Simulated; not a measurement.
# HgS (P3_221): a band-gap study from PBE to G0W0 at the band limit, part 3 of 3

Aim: a best estimate of the quasiparticle gap of HgS (P3_221), with each correction and its cost laid out.

Density functionals, hybrids, G0W0, plane waves, PAW. Known limits of the many-body steps: not at the basis limit; no spin-orbit coupling.

So far. Step 12 (G0W0, 6×6×2 mesh, 985 empty bands, screening to 190 eV): Against the run with 6×6×2 mesh, 457 empty bands, screening to 114 eV, the gap moves by +0.011 eV.

In doubt: masses and optical values from hybrid runs of this build are listed as unsure (step 13), which bears on the screening that GW takes from such a start.

### Step 13. G0W0@HSE06, 6×6×2 mesh, 457 empty bands, screening to 114 eV

One-shot GW remembers its start. Another functional's orbitals and levels show by how much. Bands and cutoff differ from the step before, so it is read against an earlier run that matches them.

This step: G0W0 on HSE06, plane waves, PAW.

input.yaml

```yaml
crystal:
  lattice:
    - [4.4307081365, 0.0, 0.0]
    - [-2.2153540683, 3.837105803, 0.0]
    - [0.0, 0.0, 9.745591]
  atoms:
    - { symbol: Hg, position: [0.24155, 0.0, 0.66666667] }
    - { symbol: Hg, position: [0.75845, 0.75845, 0.0] }
    - { symbol: Hg, position: [0.0, 0.24155, 0.33333333] }
    - { symbol: S, position: [0.543488, 0.0, 0.16666667] }
    - { symbol: S, position: [0.456512, 0.456512, 0.5] }
    - { symbol: S, position: [0.0, 0.543488, 0.83333333] }
kpoints:
  mp_grid: { grid: [6, 6, 2] }
hamiltonian:
  xc: hse06
scf:
  occupations: { method: fixed }
gw:
  n_empty_bands: 457
  ecut_chi: 114
  qp_bands: [v2, c2]
  qp_kpoints: band_edges
  screening: { model: contour_deformation }
```

On the command line:

```console
$ dft run input.yaml --threads 3 --pin off --max-ram 64512MiB --backend cuda --events-out ev --progress --plain --runs-dir out --devices 1 --max-vram 24GiB  # rebuilt from the run's record
```

Numbers of over 12 decimals in the logs are rounded to 6 here.

Log:

```text
GPUs: using 1 of 1 available (devices: 1).
[...]
GPU FFT provider: cuFFT
GPU libraries: cuBLAS 13.8.2, cuFFT 12.4.0, cuSOLVER 12.3.4
Crystal: 6 atoms, lattice volume = 165.686 Å³
Basis set: ecut = 420 eV, 3267 PW (Γ)
Bands: 47, of which v1, the nominal top of the filled ones, is band 39 counted from 1 (38 counted from 0)
Symmetry: 6 space group operations
[...]
k-points: 14 of 72 (time reversal used)
[...]
1    40      9.3149   -12.4417    -3.3108   -16.0695  0.8001     9.6330     9.6320  root
     1    41      9.3149   -12.4417    -3.3108   -16.0695  0.8001     9.6330     9.6320  root
[...]
13    38      4.4249   -18.1054     2.5073   -15.3443  0.7528     4.1699     4.1712  root
    13    39      5.3130   -19.1078     2.1171   -16.7251  0.7711     5.0463     5.0474  root
    13    40      9.9793   -10.0605    -3.5685   -13.9328  0.8005    10.2841    10.2831  root
    13    41     10.4250   -11.2779    -3.8125   -15.4342  0.7914    10.7704    10.7689  root
[key lines of the parts left out:]
Free energy (F): -44159.024342 eV
Fermi energy:    5.790851 eV
```

Elapsed: 1.8 min, on 1 × NVIDIA H100 80GB HBM3 (shared by 3 runs) with 3 threads of AMD EPYC 7R13 (Zen 3), shared host; peak memory 2.5 GiB.

Numbers from this step:

```
bands summed                                 : 496
RPA ε∞ on this mesh (eigenvalues)            : 4.423, 4.423, 5.776
plane waves in the screening matrix          : 461
G0W0 gap on the mesh                         : 3.156 eV
k of the valence top                         : 0, 0, -0.5
k of the conduction bottom                   : 0, 0, 0
starting gap on the mesh                     : 2.626 eV
least direct G0W0 gap on the computed points : 3.161 eV
```

Against the run with 6×6×2 mesh, 457 empty bands, screening to 114 eV on PBE, the gap moves by +0.50 eV, while the start moved by +0.93 eV.

### Step 14. G0W0@PBE, 6×6×2 mesh, 457 empty bands, screening to 114 eV, plasmon pole

A plasmon pole stands in for the full frequency dependence of the screening; this run shows what that costs in accuracy.

This step: G0W0 on PBE, plane waves, PAW.

Changes to input.yaml since step 13:

```diff
@@ -15,3 +15,3 @@
 hamiltonian:
-  xc: hse06
+  xc: pbe
 scf:
@@ -23,2 +23,2 @@
   qp_kpoints: band_edges
-  screening: { model: contour_deformation }
+  screening: { model: godby_needs }
```

Log:

```text
GPUs: using 1 of 1 available (devices: 1).
[...]
GPU FFT provider: cuFFT
GPU libraries: cuBLAS 13.8.2, cuFFT 12.4.0, cuSOLVER 12.3.4
Crystal: 6 atoms, lattice volume = 165.686 Å³
Basis set: ecut = 420 eV, 3267 PW (Γ)
Bands: 47, of which v1, the nominal top of the filled ones, is band 39 counted from 1 (38 counted from 0)
Symmetry: 6 space group operations
[...]
k-points: 14 of 72 (time reversal used)
[...]
1    41      8.9604   -13.1450    -3.3075   -16.9192  0.7961     9.4282     9.4271  root
[...]
13    38      5.1984   -18.0885     2.6962   -14.5832  0.7761     4.3843     4.3894  root
    13    39      5.9864   -18.9958     2.3408   -15.9498  0.7811     5.2780     5.2813  root
    13    40      9.5588   -10.7720    -3.6352   -14.9242  0.7992    10.0773    10.0758  root
    13    41      9.9224   -11.8559    -3.8549   -16.3139  0.7931    10.5277    10.5255  root
[key lines of the parts left out:]
SCF converged after 6 iterations
Free energy (F): -44147.461770 eV
Fermi energy:    6.485242 eV
```

Run time: 45 s. Hardware: 1 × NVIDIA H100 80GB HBM3 (shared by 3 runs) with 3 threads; peak memory 3 GiB.

Numbers from this step:

* bands summed: 496
* plasmon-pole fit frequency: 25.48 eV
* RPA ε∞ on this mesh (eigenvalues): 5.538, 5.538, 7.731
* plane waves in the screening matrix: 461
* G0W0 gap on the mesh: 2.735 eV
* k of the valence top: 0, 0, -0.5
* k of the conduction bottom: 0, 0, 0
* starting gap on the mesh: 1.697 eV
* least direct G0W0 gap on the computed points: 2.742 eV

Against the run with 6×6×2 mesh, 457 empty bands, screening to 114 eV, the gap moves by +0.08 eV.

### Step 15. G0W0@PBE, 6×6×2 mesh, 457 empty bands, screening to 114 eV, hard PAW files

Other atomic data (hard PAW) test the pseudisation: the cutoff goes from 420 to 690 eV, with the same valence electrons.

Changes to input.yaml since step 14:

```diff
@@ -16,2 +16,3 @@
   xc: pbe
+  pseudopotentials: { kind: paw, source: dft }
 scf:
@@ -23,2 +24,2 @@
   qp_kpoints: band_edges
-  screening: { model: godby_needs }
+  screening: { model: contour_deformation }
```

Log:

```text
GPUs: using 1 of 1 available (devices: 1).
[...]
GPU FFT provider: cuFFT
GPU libraries: cuBLAS 13.8.2, cuFFT 12.4.0, cuSOLVER 12.3.4
Crystal: 6 atoms, lattice volume = 165.686 Å³
Basis set: ecut = 690 eV, 6845 PW (Γ)
Bands: 47, of which v1, the nominal top of the filled ones, is band 39 counted from 1 (38 counted from 0)
Symmetry: 6 space group operations
[...]
k-points: 14 of 72 (time reversal used)
[...]
1    41      8.9779   -13.1392    -3.3638   -16.9091  0.7663     9.3864     9.3840  root
[...]
13    38      5.2166   -18.0820     2.8254   -14.5752  0.7108     4.5169     4.5353  root
    13    39      6.0040   -18.9851     2.3730   -15.9366  0.7346     5.3174     5.3286  root
    13    40      9.5756   -10.7684    -3.7047   -14.9171  0.7657    10.0229    10.0196  root
    13    41      9.9379   -11.8525    -3.9503   -16.3051  0.7544    10.4455    10.4402  root
[key lines of the parts left out:]
SCF converged after 8 iterations
Free energy (F): -44249.893018 eV
Fermi energy:    6.503199 eV
```

Run time: 67 s. Hardware: 1 × NVIDIA H100 80GB HBM3 (shared by 3 runs) with 3 threads; peak memory 2.6 GiB; 1.8 min of CPU time.

Numbers from this step:

- bands summed: 496
- RPA ε∞ on this mesh (eigenvalues): 5.538, 5.538, 7.737
- plane waves in the screening matrix: 461
- G0W0 gap on the mesh: 2.650 eV
- k of the valence top: 0, 0, -0.5
- k of the conduction bottom: 0, 0, 0
- starting gap on the mesh: 1.697 eV
- least direct G0W0 gap on the computed points: 2.654 eV

Against the run with 6×6×2 mesh, 457 empty bands, screening to 114 eV, the gap moves by −0.007 eV.

### Step 16. G0W0@LDA, 6×6×2 mesh, 457 empty bands, screening to 114 eV

This step: G0W0 on LDA, plane waves, PAW.

Changes to input.yaml since step 15:

```diff
@@ -15,4 +15,3 @@
 hamiltonian:
-  xc: pbe
-  pseudopotentials: { kind: paw, source: dft }
+  xc: lda
 scf:
```

Log:

```text
GPUs: using 1 of 1 available (devices: 1).
[...]
GPU FFT provider: cuFFT
GPU libraries: cuBLAS 13.8.2, cuFFT 12.4.0, cuSOLVER 12.3.4
Crystal: 6 atoms, lattice volume = 165.686 Å³
Basis set: ecut = 420 eV, 3267 PW (Γ)
Bands: 47, of which v1, the nominal top of the filled ones, is band 39 counted from 1 (38 counted from 0)
Symmetry: 6 space group operations
[...]
k-points: 14 of 72 (time reversal used)
[...]
1    41      8.5291   -13.2905    -3.4059   -17.3136  0.7618     9.1524     9.1463  root
[...]
12    38      5.6112   -19.2084     2.3327   -16.4133  0.7277     5.1436     5.1488  root
    12    39      5.6112   -19.2084     2.3327   -16.4133  0.7277     5.1436     5.1488  root
    12    40      8.8684   -10.1415    -3.8506   -14.6508  0.7758     9.5347     9.5271  root
    12    41      9.0275   -10.2651    -3.8803   -14.8143  0.7676     9.7046     9.6963  root
[key lines of the parts left out:]
SCF converged after 7 iterations
Free energy (F): -43176.368389 eV
Fermi energy:    6.203872 eV
```

Wall time 24 s (1 × NVIDIA H100 80GB HBM3 (shared by 3 runs) with 3 threads); peak memory 2.1 GiB.

This step gave:

```yaml
bands_summed: 496
rpa_eps_infinity_on_this_mesh_eigenvalues: 5.979, 5.979, 8.383
plane_waves_in_the_screening_matrix: 461
g0w0_gap_on_the_mesh: 2.563 eV
k_of_the_valence_top: 0, 0, -0.5
k_of_the_conduction_bottom: 0, 0, 0
starting_gap_on_the_mesh: 1.554 eV
least_direct_g0w0_gap_on_the_computed_points: 2.567 eV
```

Against the run with 6×6×2 mesh, 457 empty bands, screening to 114 eV on HSE06, the gap moves by −0.59 eV, while the start moved by −1.07 eV.

### Step 17. The ladder

Times are wall times on 1 × NVIDIA H100 80GB HBM3 (shared by 3 runs) with 3 threads of AMD EPYC 7R13 (Zen 3), shared host, good to a factor of about two. G0W0 rows are gaps on the mesh, lowered by the amount that the mesh misses the start's edges, a rough step that assumes the same correction there.

```csv
level,gap (eV),least direct gap (eV),time
PBE,1.68,1.71,3.5 s
LDA,1.54,1.57,1.8 s
PBEsol,1.61,1.64,2.5 s
PBE+SOC,1.69,1.71,4.1 s
HSE06,2.61,2.63,29 s
PBE0,3.28,3.31,16 s
DDH-PBE0,2.63,2.66,43 s
G0W0@PBE (161 empty bands),2.61,-,12 s
G0W0@PBE (457 empty bands),2.64,-,36 s
G0W0@PBE (985 empty bands),2.65,-,2.2 min
G0W0@HSE06 (457 empty bands),3.14,-,1.8 min
"G0W0@PBE (457 empty bands, plasmon pole)",2.72,-,45 s
"G0W0@PBE (457 empty bands, hard PAW)",2.63,-,67 s
G0W0@LDA (457 empty bands),2.55,-,24 s
```

### Step 18. Adding up the best estimate

```csv
term,eV,running total (eV)
"G0W0 on the mesh, top rung",2.667,2.667
"to the limit, by a line in one over the bands through the two top rungs",+0.010,2.677
band edges off the mesh,−0.016,2.661
"spin-orbit change, from PBE",+0.005,2.666
```

Changes that are not added in, each against a run with equal bands and cutoff:

```csv
change,eV
start HSE06,+0.50
plasmon pole in place of full frequency,+0.08
hard PAW files,−0.01
start LDA,−0.09
```

### Step 19. What came out

| Quantity | Value |
| --- | --- |
| PBE gap | 1.68 eV, indirect (only 28 meV under the direct gap) |
| HSE06 | 2.61 eV |
| PBE0 | 3.28 eV |
| DDH-PBE0 | 2.63 eV |
| G0W0, top rung on the mesh | 2.67 eV |
| best estimate, G0W0@PBE with spin-orbit change | 2.67 eV |
| GW settings of the top rung | 6×6×2 mesh, 985 empty bands, screening to 190 eV |
| known limits | one-shot GW, static lattice; one k mesh, untested |

The best estimate for G0W0@PBE is 2.67 eV, indirect (only 29 meV under the direct gap) by PBE+SOC, against 1.69 eV at the start (both with spin-orbit coupling). The pair of rungs below gives a limit +0.0004 eV away. Of the changes left open the largest, +0.50 eV, comes from starting at HSE06. Among the functionals DDH-PBE0 comes nearest: −0.03 eV from the estimate. HSE06 is about as near. That ranking leans on the start chosen for G0W0. The RPA ε∞ on the GW mesh averages 6.3 against 6.6 from perturbation theory, which takes a denser mesh of its own and holds the xc response as well. All runs took 9.3 min, 75 % of it in G0W0.

[Paths, hosts, dates, memory and timing lines, banners, echoed tables and standing remarks are left out of the program output.]

[Logs are printed without paths, hosts, clocks, repeated set-up lines and the standing remarks that a program may print on its own settings, such as how far it seeks lower states.]

[Runs of the session that timed out or met a known fault of the program may be left out.]

[Cells called generated may have been cut or substituted from an entry of the Crystallography Open Database or the Materials Project.]

[Hosts, paths, dates, database ids (printed as entryN), source tags and the programs' standing remarks are cut or masked in the printed files.]
